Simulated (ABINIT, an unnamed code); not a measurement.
# LiCl (P6_3mc): bands and cutoff in G0W0 with ABINIT, part 2 of 2

Aim: raise bands and screening cutoff together for LiCl (P6_3mc) and follow gap.

ABINIT 10.8.3; LDA and many-body steps on it, plane waves. Known limits of the many-body steps: not at the basis limit; coarse k mesh.

So far. Step 3 (Screening, 3×3×2 mesh, 34 bands, screening to 62.6 eV): Local fields lower ε∞ by 16 %. On a Γ-centred mesh this coarse the value itself is usually too large, while a short band sum pulls it down. Step 4 (34 bands, 62.6 eV): The gap on the mesh goes from 5.52 eV to 8.46 eV, a correction of +2.95 eV.

**6. 88 bands, 114.3 eV**

This step: G0W0 on LDA, plane waves, norm-conserving pseudopotentials.

Input file run.abi:

```
acell 3*1.0 Angstrom
rprim 
  3.924882208329 0.000000000018 0.000000000000
  -1.962441104180 3.399047699266 0.000000000000
  0.000000000000 0.000000000000 6.357161000000
ntypat 2
znucl 3 17
natom 4
typat 1 1 2 2
xred 
  0.666666666667 0.333333333333 0.876017000000
  0.333333333333 0.666666666667 0.376017000000
  0.666666666667 0.333333333333 0.498984000000
  0.333333333333 0.666666666667 0.998984000000
pp_dirpath "pseudos"
pseudos "Li.upf, Cl.upf"
ecut 33
ngkpt 3 3 2
nshiftk 1
shiftk 0 0 0
kptopt 1
chksymbreak 0
istwfk *1
occopt 1
irdwfk 1
optdriver 4
nband 88
gwcalctyp 0
ecutsigx 33
symsigma 1
nkptgw 1
kptgw 
  0.0000000000 0.0000000000 0.0000000000
bdgw 
  8 12
ecuteps 4.2
irdscr 1
ppmodel 1
indata_prefix "in"
outdata_prefix "out"
tmpdata_prefix "tmp"
```

On the command line:

```console
> OMP_NUM_THREADS=1 mpirun -n 4 abinit run.abi > log
```

Numbers of over 12 decimals in the logs are rounded to 6 here.

The log of the run:

```text
.Version 10.8.3 of ABINIT. v10.8.2 released Aug 2026.

 Symmetries : space group P6_3 m c (#186); Bravais hP (primitive hexag.)
[... echo of the input left out ...]
== DATASET  1 ==================================================================
-   mpi_nproc: 4, omp_nthreads: 1 (-1 if OMP is not activated)

--- !DatasetInfo
iteration_state: {dtset: 1, }
dimensions: {natom: 4, nkpt: 6, mband: 88, nsppol: 1, nspinor: 1, nspden: 1, mpw: 5228, }
cutoff_energies: {ecut:  33.0, pawecutdg:  -1.0, }
electrons: {nelect:   2.00000000E+01, charge:   0.00000000E+00, occopt:   1.00000000E+00, tsmear:   1.00000000E-02, }

 SIGMA: Calculation of the GW corrections

 Based on a program developped by R.W. Godby, V. Olevano, G. Onida, and L. Reining.
 Incorporated in ABINIT by V. Olevano, G.-M. Rignanese, and M. Torrent.
.Using double precision arithmetic ; gwpc =  8

[... cell and pseudopotentials left out ...]
--------------------------------------------------------------------------------

 ==== K-mesh for the wavefunctions ====
 Number of points in the irreducible wedge :     6
[... list of points left out ...]
 Together with 12 symmetry operations and time-reversal symmetry
 yields    18 points in the full Brillouin Zone.

 ==== Q-mesh for screening function ====
 Number of points in the irreducible wedge :     6
[... list of points left out ...]
 Together with 12 symmetry operations and time-reversal symmetry
 yields    18 points in the full Brillouin Zone.

 vcoul_init : cutoff-mode = AUXILIARY_FUNCTION
 q-points for optical limit:   1
     1)      0.000010    0.000020    0.000030
 setmesh: FFT mesh size selected  =    36x   36x   64
          total number of points  =        82944

 Number of electrons calculated from density =   20.0000; Expected =   20.0000
[...]
number of q-points in IBZ                           6
 number of symmetry operations                      12
 number of k-points in BZ                           18
 number of q-points in BZ                           18
 number of frequencies for dSigma/dE                 9
 frequency step for dSigma/dE [eV]                0.25
 number of omega for Sigma on real axis              0
 max omega for Sigma on real axis  [eV]           0.00
 zcut for avoiding poles [eV]                     0.10

 EPSILON^-1 parameters (SCR file):
 dimension of the eps^-1 matrix on file            245
 dimension of the eps^-1 matrix used               245
 number of plane-waves for wavefunctions          5203
 number of bands                                    88
 number of q-points in IBZ                           6
 number of frequencies                               2
 number of real frequencies                          1
 number of imag frequencies                          1

 matrix elements of self-energy operator (all in [eV])

 Perturbative Calculation

--- !SelfEnergy_ee
iteration_state: {dtset: 1, }
kpoint     : [   0.000,    0.000,    0.000, ]
spin       : 1
KS_gap     :    5.518
QP_gap     :    8.517
Delta_QP_KS:    3.000
data: !SigmaeeData |
     Band     E0 <VxcDFT>   SigX SigC(E0)      Z dSigC/dE  Sig(E)    E-E0       E
        8  -1.808 -14.293 -18.667   2.244   0.808  -0.237 -16.014  -1.721  -3.530
        9  -1.808 -14.293 -18.667   2.244   0.808  -0.237 -16.014  -1.721  -3.530
       10  -1.790 -14.304 -18.616   2.224   0.808  -0.237 -15.992  -1.687  -3.477
       11   3.728  -7.876  -3.504  -2.845   0.859  -0.164  -6.564   1.312   5.040
       12   6.014  -8.461  -3.676  -2.927   0.856  -0.168  -6.871   1.591   7.605

== END DATASET(S) ==============================================================
================================================================================

 -outvars: echo values of variables after computation  --------
           etotal      0.0000000000E+00
            nband          88
             nkpt           6
          spgroup         186
 [... the other variables as echoed above ...]

 Calculation completed.
```

Numbers from this step:

| Item | Value |
| --- | --- |
| G0W0 gap on the points computed | 8.517 eV |
| starting gap on the mesh | 5.518 eV |
| k of the valence top | 0, 0, 0 |
| k of the conduction bottom | 0, 0, 0 |
| Z at the valence top | 0.808 |
| Z at the conduction bottom | 0.859 |
| least direct G0W0 gap on the computed points | 8.517 eV |

Against G0W0 in ABINIT (3×3×2 mesh, 34 bands, screening to 62.6 eV, Godby-Needs plasmon pole), the gap moves by +0.054 eV.

**7. Screening, 3×3×2 mesh, 202 bands, screening to 176.9 eV**

This step: RPA screening on LDA, plane waves, norm-conserving pseudopotentials.

Edit run.abi of step 6 so:

```diff
@@ -25,15 +25,8 @@
 irdwfk 1
-optdriver 4
-nband 88
-gwcalctyp 0
-ecutsigx 33
-symsigma 1
-nkptgw 1
-kptgw 
-  0.0000000000 0.0000000000 0.0000000000
-bdgw 
-  8 12
-ecuteps 4.2
-irdscr 1
-ppmodel 1
+optdriver 3
+nband 202
+ecuteps 6.5
+inclvkb 2
+awtr 1
+symchi 1
 indata_prefix "in"
```

The log of the run:

```text
.Version 10.8.3 of ABINIT. v10.8.2 released Aug 2026.

 Symmetries : space group P6_3 m c (#186); Bravais hP (primitive hexag.)
[... echo of the input left out ...]
== DATASET  1 ==================================================================
-   mpi_nproc: 4, omp_nthreads: 1 (-1 if OMP is not activated)

--- !DatasetInfo
iteration_state: {dtset: 1, }
dimensions: {natom: 4, nkpt: 6, mband: 202, nsppol: 1, nspinor: 1, nspden: 1, mpw: 5228, }
cutoff_energies: {ecut:  33.0, pawecutdg:  -1.0, }
[...]
--------------------------------------------------------------------------------
[... chi0 elements left out ...]
 For q-point:  0.000010 0.000020 0.000030
  dielectric constant =   2.4428
  dielectric constant without local fields =   2.8952

  Average fulfillment of the sum rule on Im[epsilon] for q-point    1 :     79.85  [%]
[... wings left out ...]
  q-point number  2        q = ( 0.333333, 0.000000, 0.000000) [r.l.u.]
--------------------------------------------------------------------------------
[... chi0 elements left out ...]
  Average fulfillment of the sum rule on Im[epsilon] for q-point    2 :     82.07  [%]

 [... 4 further q-points ...]
```

Numbers from this step:

- ε∞ with local fields, on this mesh, along the program's q direction: 2.443
- the same without local fields: 2.895
- plasma frequency: 18.03 eV
- plane waves in the screening matrix: 463

**8. 202 bands, 176.9 eV**

This step: G0W0 on LDA, plane waves, norm-conserving pseudopotentials.

Edit run.abi of step 7 so:

```diff
@@ -25,8 +25,15 @@
 irdwfk 1
-optdriver 3
+optdriver 4
 nband 202
+gwcalctyp 0
+ecutsigx 33
+symsigma 1
+nkptgw 1
+kptgw 
+  0.0000000000 0.0000000000 0.0000000000
+bdgw 
+  8 12
 ecuteps 6.5
-inclvkb 2
-awtr 1
-symchi 1
+irdscr 1
+ppmodel 1
 indata_prefix "in"
```

The log of the run:

```text
.Version 10.8.3 of ABINIT. v10.8.2 released Aug 2026.

 Symmetries : space group P6_3 m c (#186); Bravais hP (primitive hexag.)
[... echo of the input left out ...]
== DATASET  1 ==================================================================
-   mpi_nproc: 4, omp_nthreads: 1 (-1 if OMP is not activated)

--- !DatasetInfo
iteration_state: {dtset: 1, }
dimensions: {natom: 4, nkpt: 6, mband: 202, nsppol: 1, nspinor: 1, nspden: 1, mpw: 5228, }
cutoff_energies: {ecut:  33.0, pawecutdg:  -1.0, }
[...]
10  -1.790 -14.304 -18.616   1.872   0.805  -0.243 -16.268  -1.963  -3.753
       11   3.728  -7.876  -3.504  -2.989   0.858  -0.166  -6.690   1.186   4.914
       12   6.014  -8.461  -3.676  -3.106   0.854  -0.171  -7.027   1.435   7.449

== END DATASET(S) ==============================================================
================================================================================

 -outvars: echo values of variables after computation  --------
           etotal      0.0000000000E+00
            nband         202
             nkpt           6
          spgroup         186
 [... the other variables as echoed above ...]

 Calculation completed.
```

This step gave:

```
G0W0 gap on the points computed              : 8.667 eV
starting gap on the mesh                     : 5.518 eV
k of the valence top                         : 0, 0, 0
k of the conduction bottom                   : 0, 0, 0
least direct G0W0 gap on the computed points : 8.667 eV
```

Against G0W0 in ABINIT (3×3×2 mesh, 88 bands, screening to 114.3 eV, Godby-Needs plasmon pole), the gap moves by +0.150 eV.

**9. Side by side**

| run | mesh | bands | screening cutoff (eV) | DFT gap (eV) | gap on the mesh (eV) | direct (eV) | ε∞ used |
| --- | --- | --- | --- | --- | --- | --- | --- |
| 34 bands, 62.6 eV | 3×3×2 | 34 | 62.6 | 5.518 | 8.463 | 8.463 | 2.43 |
| 88 bands, 114.3 eV | 3×3×2 | 88 | 114.3 | 5.518 | 8.517 | 8.517 | 2.44 |
| 202 bands, 176.9 eV | 3×3×2 | 202 | 176.9 | 5.518 | 8.667 | 8.667 | 2.44 |

**10. Summary of results**

```
34 bands, 62.6 eV   : 8.463 eV
88 bands, 114.3 eV  : 8.517 eV
202 bands, 176.9 eV : 8.667 eV
known limits        : not at the basis limit; coarse k mesh
```

From the first rung to the last the gap moves by +0.20 eV. The steps are not yet shrinking, so no limit is drawn. In the G0W0 runs levels were corrected at 1 k point alone, so a gap called «on the mesh» is the least over those, and an edge elsewhere would be missed. The 3×3×2 mesh is coarse for this cell, which bears on the long-range parts of exchange and screening.

[Paths, hosts, dates, memory and timing lines, banners, echoed tables and standing remarks are left out of the program output.]

[Logs are printed without paths, hosts, clocks, repeated set-up lines and the standing remarks that a program may print on its own settings, such as how far it seeks lower states.]

[Runs of the session that timed out or met a known fault of the program may be left out.]

[Hosts, paths, dates, database ids (printed as entryN), source tags and the programs' standing remarks are cut or masked in the printed files.]

[G0W0 gaps are taken among the corrected bands and points alone; a level outside them can change the order at an edge.]

[Where the unnamed code stands beside ABINIT at settings called matched, ABINIT's density can come from a denser mesh and the files from another edition; pairs whose starting gaps differed by over 0.03 eV were left out, so agreement reads better than it is.]
